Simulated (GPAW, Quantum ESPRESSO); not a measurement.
# O K-edge XANES of KClO3 (R3m), part 2 of 6

Aim: the O K edge of KClO3 (R3m) by two routes, a Lanczos recursion (XSpectra) and a sum over empty bands (GPAW), to see which features are robust.

Quantum ESPRESSO 7.5 and GPAW 26.7.0; core-hole supercells, plane-wave PAW LDA.

So far. Step 2 (The field without a hole (Quantum ESPRESSO)): The mesh shows a gap of 5.08 eV, so the hole is first treated in a charged cell, without the excited electron. Step 3 (Spectrum without a core hole, O atom 3 (Quantum …): Main maxima below 24 eV (height): 1.6 eV (2.79), 3.7 eV (1.03), 5.1 eV (1.37), 7.5 eV (0.87), 9.8 eV (1.17) and 21.1 eV (0.90). A K edge sees empty p states on the absorber.

### 6. The atom with a core hole (Quantum ESPRESSO)

Level of this step: all-electron atom with a core hole and its PAW potential, LDA, scalar-relativistic (Quantum ESPRESSO).

The frozen core must hold the hole, so the absorber gets a data set of its own.

Input file O.lda-n-kjpaw-1sch.ld1.in:

```
&input
   title='O', zed=8., rel=1, iswitch=3, dft='PZ',
   config='1s1 2s2 2p5'
/
&inputp
   file_pseudopw='O.lda-n-kjpaw-1sch.UPF', author='',
   lpaw=.true.,
   pseudotype=3,
   lloc=-1,
   rcloc=1.1,
   which_augfun='PSQ',
   rmatch_augfun_nc=.true.,
   nlcc=.true.,
   new_core_ps=.true.,
   rcore=0.7,
   tm=.true.,
   zval=7,
   lgipaw_reconstruction=.true., use_paw_as_gipaw=.true.
/
4
2S  1  0  2.00  0.00  1.00  1.30  0.0
2S  1  0  0.00  1.00  1.00  1.30  0.0
2P  2  1  5.00  0.00  0.90  1.35  0.0
2P  2  1  0.00  0.05  0.90  1.35  0.0
```

Command:

```sh
$ ld1.x < O.lda-n-kjpaw-1sch.ld1.in > O.lda-n-kjpaw-1sch.ld1.out
```

Log:

```text
     [... banner and references ...]
PAW data will be used for GIPAW calculation
     --------------------------- All-electron run ----------------------------

     O
     scalar relativistic calculation

     atomic number is  8.00
     dft =PZ   lsd =0 sic =0 latt =0  beta=0.20 tr2=1.0E-14
     Exchange-correlation= PZ
                           (   1   1   0   0   0   0   0)
     mesh =1095 r(mesh) =  99.04343 a.u. xmin = -7.00 dx = 0.01250
     1 Ry =  13.60569312 eV, c = 137.03599908

     n l     nl                  e(Ry)          e(Ha)          e(eV)
     1 0     1S 1( 1.00)       -41.9355       -20.9678      -570.5619
     2 0     2S 1( 2.00)        -1.9275        -0.9637       -26.2246
     2 1     2P 1( 5.00)        -0.8665        -0.4332       -11.7888

     final scf error:  4.0E-15 reached in  24 iterations

     Etot =    -110.050736 Ry,     -55.025368 Ha,   -1497.316544 eV

     Ekin =     109.503055 Ry,      54.751527 Ha,    1489.864957 eV
     Encl =    -270.735536 Ry,    -135.367768 Ha,   -3683.544616 eV
     Eh   =      63.959833 Ry,      31.979916 Ha,     870.217855 eV
     Exc  =     -12.778088 Ry,      -6.389044 Ha,    -173.854739 eV

     normalization and overlap integrals

     s(1S/1S) =  1.000000  <r> =   0.1934  <r2> =    0.0503  r(max) =   0.1266
     s(1S/2S) = -0.000240
     s(2S/2S) =  1.000000  <r> =   1.0741  <r2> =    1.4086  r(max) =   0.8151
     s(2P/2P) =  1.000000  <r> =   1.0981  <r2> =    1.6070  r(max) =   0.7104

     ------------------------ End of All-electron run ------------------------

     --------------------- Generating PAW atomic setup --------------------

      Generating local potential from pseudized AE potential:
      Matching radius rcloc =   1.1000

[...]
(   1   1   0   0   0   0   0)
     mesh =1095 r(mesh) =  99.04343 a.u. xmin = -7.00 dx = 0.01250
     1 Ry =  13.60569312 eV, c = 137.03599908

     n l     nl                  e(Ry)          e(Ha)          e(eV)
[...]
final scf error:  4.0E-15 reached in  24 iterations

     Etot =    -110.050736 Ry,     -55.025368 Ha,   -1497.316544 eV

     Ekin =     109.503055 Ry,      54.751527 Ha,    1489.864957 eV
     Encl =    -270.735536 Ry,    -135.367768 Ha,   -3683.544616 eV
     Eh   =      63.959833 Ry,      31.979916 Ha,     870.217855 eV
     Exc  =     -12.778088 Ry,      -6.389044 Ha,    -173.854739 eV

     normalization and overlap integrals

     s(1S/1S) =  1.000000  <r> =   0.1934  <r2> =    0.0503  r(max) =   0.1266
     s(1S/2S) = -0.000240
     s(2S/2S) =  1.000000  <r> =   1.0741  <r2> =    1.4086  r(max) =   0.8151
     s(2P/2P) =  1.000000  <r> =   1.0981  <r2> =    1.6070  r(max) =   0.7104

     ------------------------ End of All-electron run ------------------------

     ---------------------- Testing the pseudopotential ----------------------

     O
     scalar relativistic calculation

     atomic number is  8.00   valence charge is  7.00
     dft = SLA  PZ   NOGX NOGC   lsd =0 sic =0 latt =0  beta=0.20 tr2=1.0E-14
     mesh =1095 r(mesh) =  99.04343 xmin = -7.00 dx = 0.01250

     n l     nl             e AE (Ry)        e PS (Ry)    De AE-PS (Ry)
     1 0     2S   1( 2.00)       -1.92747       -1.92748        0.00000
     2 1     2P   1( 5.00)       -0.86646       -0.86647        0.00001

     eps = 5.7E-18  iter =  4

     Etot =    -110.050736 Ry,     -55.025368 Ha,   -1497.316544 eV
     Etotps =   -50.907907 Ry,     -25.453954 Ha,    -692.637362 eV

     Ekin =      48.297585 Ry,      24.148792 Ha,     657.122117 eV
     Encl =    -128.150435 Ry,     -64.075217 Ha,   -1743.575486 eV
     Ehrt =      41.723026 Ry,      20.861513 Ha,     567.670689 eV
     Ecxc =     -12.778083 Ry,      -6.389042 Ha,    -173.854681 eV
     (Ecc =      -0.066544 Ry,      -0.033272 Ha,      -0.905381 eV)

     ---------------------- End of pseudopotential test ----------------------
```

It took 0.62 s on 1 MPI rank of Arm Neoverse V2, shared host; peak memory 0.12 GiB.

Removing the core electron and adding it to the valence shell costs the free atom 530.6 eV.

### 7. Supercell with FCH, O atom 3 (Quantum ESPRESSO)

The holes are 7.4 Å apart. The excited electron is left out and a uniform background balances the charge.

Input file scf.in:

```
&control
   calculation='scf', prefix='x', pseudo_dir='../pp', outdir='tmp', tprnfor=.true.
/
&system
   ibrav=0, nat=20, ntyp=4, nbnd=72
   ecutwfc=50, ecutrho=360
   occupations='fixed'
   tot_charge=1
/
&electrons
   conv_thr=2.0e-07, electron_maxstep=120
   mixing_beta=0.5
/
ATOMIC_SPECIES
K 1.0 K.lda-spn-kjpaw.UPF
Cl 1.0 Cl.lda-nl-kjpaw.UPF
O0 1.0 O.lda-n-kjpaw-1sch.UPF
O 1.0 O.lda-n-kjpaw.UPF
CELL_PARAMETERS angstrom
  -5.82401640 -3.36249744 3.03490340
  5.82401640 -3.36249744 3.03490340
  0.00000000 6.72499487 3.03490340
ATOMIC_POSITIONS crystal
K    0.98146300 0.98146300 0.98146300
K    0.48146300 0.48146300 0.98146300
K    0.48146300 0.98146300 0.48146300
K    0.98146300 0.48146300 0.48146300
Cl   0.48913600 0.48913600 0.48913600
Cl   0.98913600 0.98913600 0.48913600
Cl   0.98913600 0.48913600 0.98913600
Cl   0.48913600 0.98913600 0.98913600
O0   0.62080650 0.62080650 0.41275200
O    0.12080650 0.12080650 0.41275200
O    0.12080650 0.62080650 0.91275200
O    0.62080650 0.12080650 0.91275200
O    0.62080650 0.41275200 0.62080650
O    0.12080650 0.91275200 0.62080650
O    0.12080650 0.41275200 0.12080650
O    0.62080650 0.91275200 0.12080650
O    0.41275200 0.62080650 0.62080650
O    0.91275200 0.12080650 0.62080650
O    0.91275200 0.62080650 0.12080650
O    0.41275200 0.12080650 0.12080650
K_POINTS automatic
3 3 3 0 0 0
```

Command:

```sh
$ OMP_NUM_THREADS=1 mpirun --oversubscribe --bind-to none -np 8 pw.x -nk 4 -in scf.in > scf.out
```

Log:

```text
     [... banner and references ...]
[banner, memory and clock lines left out]
using ibrav=0 with symmetry is DISCOURAGED, use correct ibrav instead

     bravais-lattice index     =            0
     lattice parameter (alat)  =      13.9426  a.u.
     unit-cell volume          =    2406.4524 (a.u.)^3
     number of atoms/cell      =           20
     number of atomic types    =            4
     number of electrons       =       136.00
     number of Kohn-Sham states=           72
     kinetic-energy cutoff     =      50.0000  Ry
     charge density cutoff     =     360.0000  Ry
     scf convergence threshold =      2.0E-07
     mixing beta               =       0.5000
     number of iterations used =            8  plain     mixing
     Exchange-correlation= SLA  PZ   NOGX NOGC
                           (   1   1   0   0   0   0   0)

     celldm(1)=  13.942567  celldm(2)=   0.000000  celldm(3)=   0.000000
     celldm(4)=   0.000000  celldm(5)=   0.000000  celldm(6)=   0.000000

     crystal axes: (cart. coord. in units of alat)
               a(1) = (  -0.789367  -0.455741   0.411340 )
               a(2) = (   0.789367  -0.455741   0.411340 )
               a(3) = (   0.000000   0.911482   0.411340 )

     reciprocal axes: (cart. coord. in units 2 pi/alat)
               b(1) = ( -0.633419 -0.365705  0.810360 )
               b(2) = (  0.633419 -0.365705  0.810360 )
               b(3) = (  0.000000  0.731410  0.810360 )

     ../pp/K.lda-spn-kjpaw.UPF
     Pseudo is Projector augmented-wave + core cor, Zval =  9.0
     Shape of augmentation charge: PSQ
     Using radial grid of 1165 points,  6 beta functions with:
                l(1) =   0
                l(2) =   0
[...]
ethr =  1.69E-09,  avg # of iterations =  1.0

     total energy              =   -1244.73078064 Ry
     estimated scf accuracy    <       0.00000127 Ry

     iteration # 15     ecut=    50.00 Ry     beta= 0.50
     Davidson diagonalization with overlap
     ethr =  9.31E-10,  avg # of iterations =  5.0

     End of self-consistent calculation

          k = 0.0000 0.0000 0.0000 ( 14389 PWs)   bands (ev):

   -25.5281 -25.4022 -25.3777 -25.3499 -24.7510 -21.7301 -21.6953 -21.6823
   -21.0656 -18.8094 -16.5707 -16.5634 -16.5463 -16.5428 -16.5104 -16.4979
   -11.8684  -9.3000  -9.2050  -9.1947  -9.0914  -9.0751  -9.0589  -9.0551
[...]
0.6709   0.7086   0.7201   0.8704   0.8884   1.0206   1.5955   1.7149
     1.7196   1.7815   1.9874   2.0140   4.5182   5.4727   5.9955   7.2606

     [... bands of 9 further k-points ...]

     highest occupied, lowest unoccupied level (ev):     2.0383    4.5182

!    total energy              =   -1244.73078101 Ry
     total all-electron energy =    -10241.956597 Ry
     estimated scf accuracy    <       0.00000002 Ry

     The total energy is the sum of the following terms:
     one-electron contribution =    -362.40324925 Ry
     hartree contribution      =     242.96455757 Ry
     xc contribution           =    -160.93542590 Ry
     ewald contribution        =    -467.56785373 Ry
     one-center paw contrib.   =    -496.78880971 Ry

     convergence has been achieved in  15 iterations

     Forces acting on atoms (cartesian axes, Ry/au):

     atom    1 type  1   force =     0.00000000    0.00063349    0.01077985
     atom    2 type  1   force =    -0.00000000   -0.00048823   -0.00306331
     atom    3 type  1   force =     0.01057340   -0.00289367    0.00420829
[...]
atom   19 type  4   force =     0.00261825    0.00273272   -0.00128424
     atom   20 type  4   force =     0.00492900    0.00181333    0.00806085

     Total force =     0.425585     Total SCF correction =     0.000335

     XML data file, charge density, pseudopotentials, collected wavefunctions
```

Wall time 63 s (8 MPI ranks); peak memory 0.3 GiB.

Energy with the hole: -139348.918 eV, cores included.

(Continued in part 3 of 6.)

[Banner, clock and machine lines of the logs are left out without a mark of their own.]

[Logs are printed without paths, hosts, clocks, repeated set-up lines and the standing remarks that a program may print on its own settings, such as how far it seeks lower states.]

[Hosts, paths, dates, database ids (printed as entryN), source tags and the programs' standing remarks are cut or masked in the printed files.]

[Lists of maxima count a maximum above −3 eV only where it reaches 4 % of the highest in the window and stands out from its surroundings by 2 % of it (1.5 % where it reaches 55 %); shoulders and weaker maxima are passed over, and of the rest the first, up to two pre-edge ones and the few strongest are named.]
